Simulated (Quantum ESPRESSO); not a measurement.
Computed results, one entry a study.

```json
{"subject": "Li2O (Fm-3m): zone-centre phonons", "lattice_ang": [[-2.2455, 0.0, 2.2455], [0.0, 2.2455, 2.2455], [-2.2455, 2.2455, 0.0]], "atoms": [["Li", 0.75, 0.75, 0.75], ["Li", 0.25, 0.25, 0.25], ["O", 0.0, 0.0, 0.0]], "method": "DFT LDA, scalar-relativistic, plane waves, PseudoDojo norm-conserving pseudopotentials", "program": "Quantum ESPRESSO 7.5", "settings_of_one_run": "cutoff 92 Ry, 8×8×8 k-mesh, fixed occupations, response threshold 1.00e-18, field response on, q point (0, 0, 0)", "notes": "These are harmonic frequencies at zero temperature: anharmonic shifts and linewidths and thermal expansion are left out.", "results": {"space_group_after_relaxation": "Fm-3m", "volume_per_atom": "7.55 Å³", "gap_on_the_k_mesh": "4.98 eV", "highest_optical_zone_centre_mode_no_lo_to_term": "562.8 cm⁻¹", "lowest_optical_zone_centre_mode": "481.1 cm⁻¹", "highest_mode_moved_by_the_lo_to_term": "741.9 cm⁻¹", "mean_high_frequency_dielectric_constant": "2.90", "largest_born_charge_in_size_third_of_the_trace": "1.78 e", "mean_static_dielectric_constant": "6.89", "imaginary_optical_modes_at_the_zone_centre_no_q_mesh_in_this_session": "none"}}
```

Wall times in the study that this comes from, which may hold more runs than are used here (LDA, Li2O, 3 atoms), on shared hosts:

| program | run | k-mesh | cutoff | hardware | runs | wall time |
| --- | --- | --- | --- | --- | --- | --- |
| Quantum ESPRESSO's pw.x | SCF | 6×6×6 | 92 Ry | 4 MPI ranks of Arm Neoverse V1 | 1 | 2 s |
| Quantum ESPRESSO's pw.x | cell relaxation | 8×8×8 | 110 Ry | 4 MPI ranks of Arm Neoverse V1 | 1 | 23 s |
| Quantum ESPRESSO's pw.x | SCF | 8×8×8 | 92 Ry | 4 MPI ranks of Arm Neoverse V1 | 5 | 3.2 to 4.1 s each |
| Quantum ESPRESSO's ph.x | phonons by linear response | 8×8×8 | 92 Ry | 4 MPI ranks of Arm Neoverse V1 | 5 | 50 to 63 s each |
| Quantum ESPRESSO's dynmat.x | zone-centre modes, IR and Raman | 8×8×8 | 92 Ry | 1 thread of Arm Neoverse V1 | 2 | 0.44 to 0.46 s each |

Each time is that of one step. Some steps read the files of earlier runs, which need not all be listed here.

[Host names and launcher messages were left out of these logs when they were recorded.]

[Logs are printed without paths, hosts, clocks, repeated set-up lines and the standing remarks that a program may print on its own settings, such as how far it seeks lower states.]

[Hosts, paths, dates, database ids (printed as entryN), source tags and the programs' standing remarks are cut or masked in the printed files.]
